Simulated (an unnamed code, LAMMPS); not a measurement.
# Settings and their price: liquid aqueous KCl at 289 K (120 atoms)

Density of this cell: 1.17 g/cm³. The cell holds 120 atoms: 38 O, 76 H, 3 K and 3 Cl. Its edges and angles: a = 10.881 Å, b = 10.881 Å, c = 10.881 Å, α = 90.0°, β = 90.0°, γ = 90.0°. 38 H2O, 3 K+, 3 Cl- placed at random, at 1.17 g/cm³; overlaps pushed apart, then 10 ps at 389 K with Joung-Cheatham ions (J. Phys. Chem. B 112, 9020 (2008)); SPC/E water (Berendsen, Grigera and Straatsma, J. Phys. Chem. 91, 6269 (1987)). Snapshot after 20 ps at 289 K and fixed volume.

Geometry: as built.

Reference run: Kohn-Sham DFT, PBE, PAW (set soft_2), plane waves (unnamed code), cutoff 420 eV, Γ point, fixed occupations.

| Quantity | Value |
| --- | --- |
| r.m.s. force component | 0.5128 eV/Å |
| pressure | -1.604 GPa |
| gap (highest filled to lowest empty level) | 4.402 eV |
| SCF cycles | 8 |
| time | 7.7 s on 8 threads of Arm Neoverse V2, shared host |

**Question.** The same geometry is run again with each of these changes. How far do the results move, and how long does each run take?
- k-mesh 2×2×2
- cutoff 250 eV
- support functions high
- JTH PAW set (1380 eV)
- accuracy high

Each row is set against the plane-wave reference (Kohn-Sham DFT, PBE, PAW (set soft_2), plane waves; r.m.s. force component 0.513 eV/Å). Energies are set beside the reference only for runs with its functional, potentials and electron count. The program adds a Pulay correction for the finite basis to its stress, so pressure follows the cutoff otherwise than in a code without one. Times are for 8 threads of Arm Neoverse V2, shared host. The reference's time includes ELF and grids, which some other runs skip.

| run | Δ force, r.m.s. (meV/Å) | share of r.m.s. force (%) | Δ energy (meV/atom) | Δ pressure (GPa) | Δ gap (eV) | cycles | time | host memory (GiB) |
| --- | --- | --- | --- | --- | --- | --- | --- | --- |
| reference | - | - | - | - | - | 8 | 7.7 s | 1.5 |
| k-mesh 2×2×2 | 1.76 | 0.344 | -0.165 | -0.008 | -0.0017 | 8 | 58 s | 12 |
| cutoff 250 eV | 142 | 27.8 | 661 | -1.14 | -0.134 | 9 | 3.8 s | 0.88 |
| support functions high | 12.0 | 2.33 | -5.51 | -0.0733 | 7.0e-4 | 18 | 3.5 min | 8.2 |
| JTH PAW set (1380 eV) | 26.0 | 5.06 | - | 0.137 | -5.0e-4 | 12 | 45 s | 7.8 |
| accuracy high | 0.03 | 0.0059 | 0 | -1.0e-4 | 0 | 10 | 7.8 s | 1.6 |

The change to JTH PAW set (1380 eV) moves the forces by 26 meV/Å r.m.s. (5.1 %). Among numerical settings the force difference runs from 0.03 meV/Å (accuracy high) to 142 meV/Å (cutoff 250 eV). At 120 atoms the run with support functions high takes roughly 27 times the time of plane waves (whose run also made extra analyses, so the like-for-like ratio is larger), in 18 SCF cycles against 8. In energy the support functions at preset levels lie below plane waves at 420 eV. Their grid holds more waves than that cutoff, so part of the difference is likely the reference's own basis error. 

[Hosts, paths, dates, database ids (printed as entryN), source tags and the programs' standing remarks are cut or masked in the printed files.]
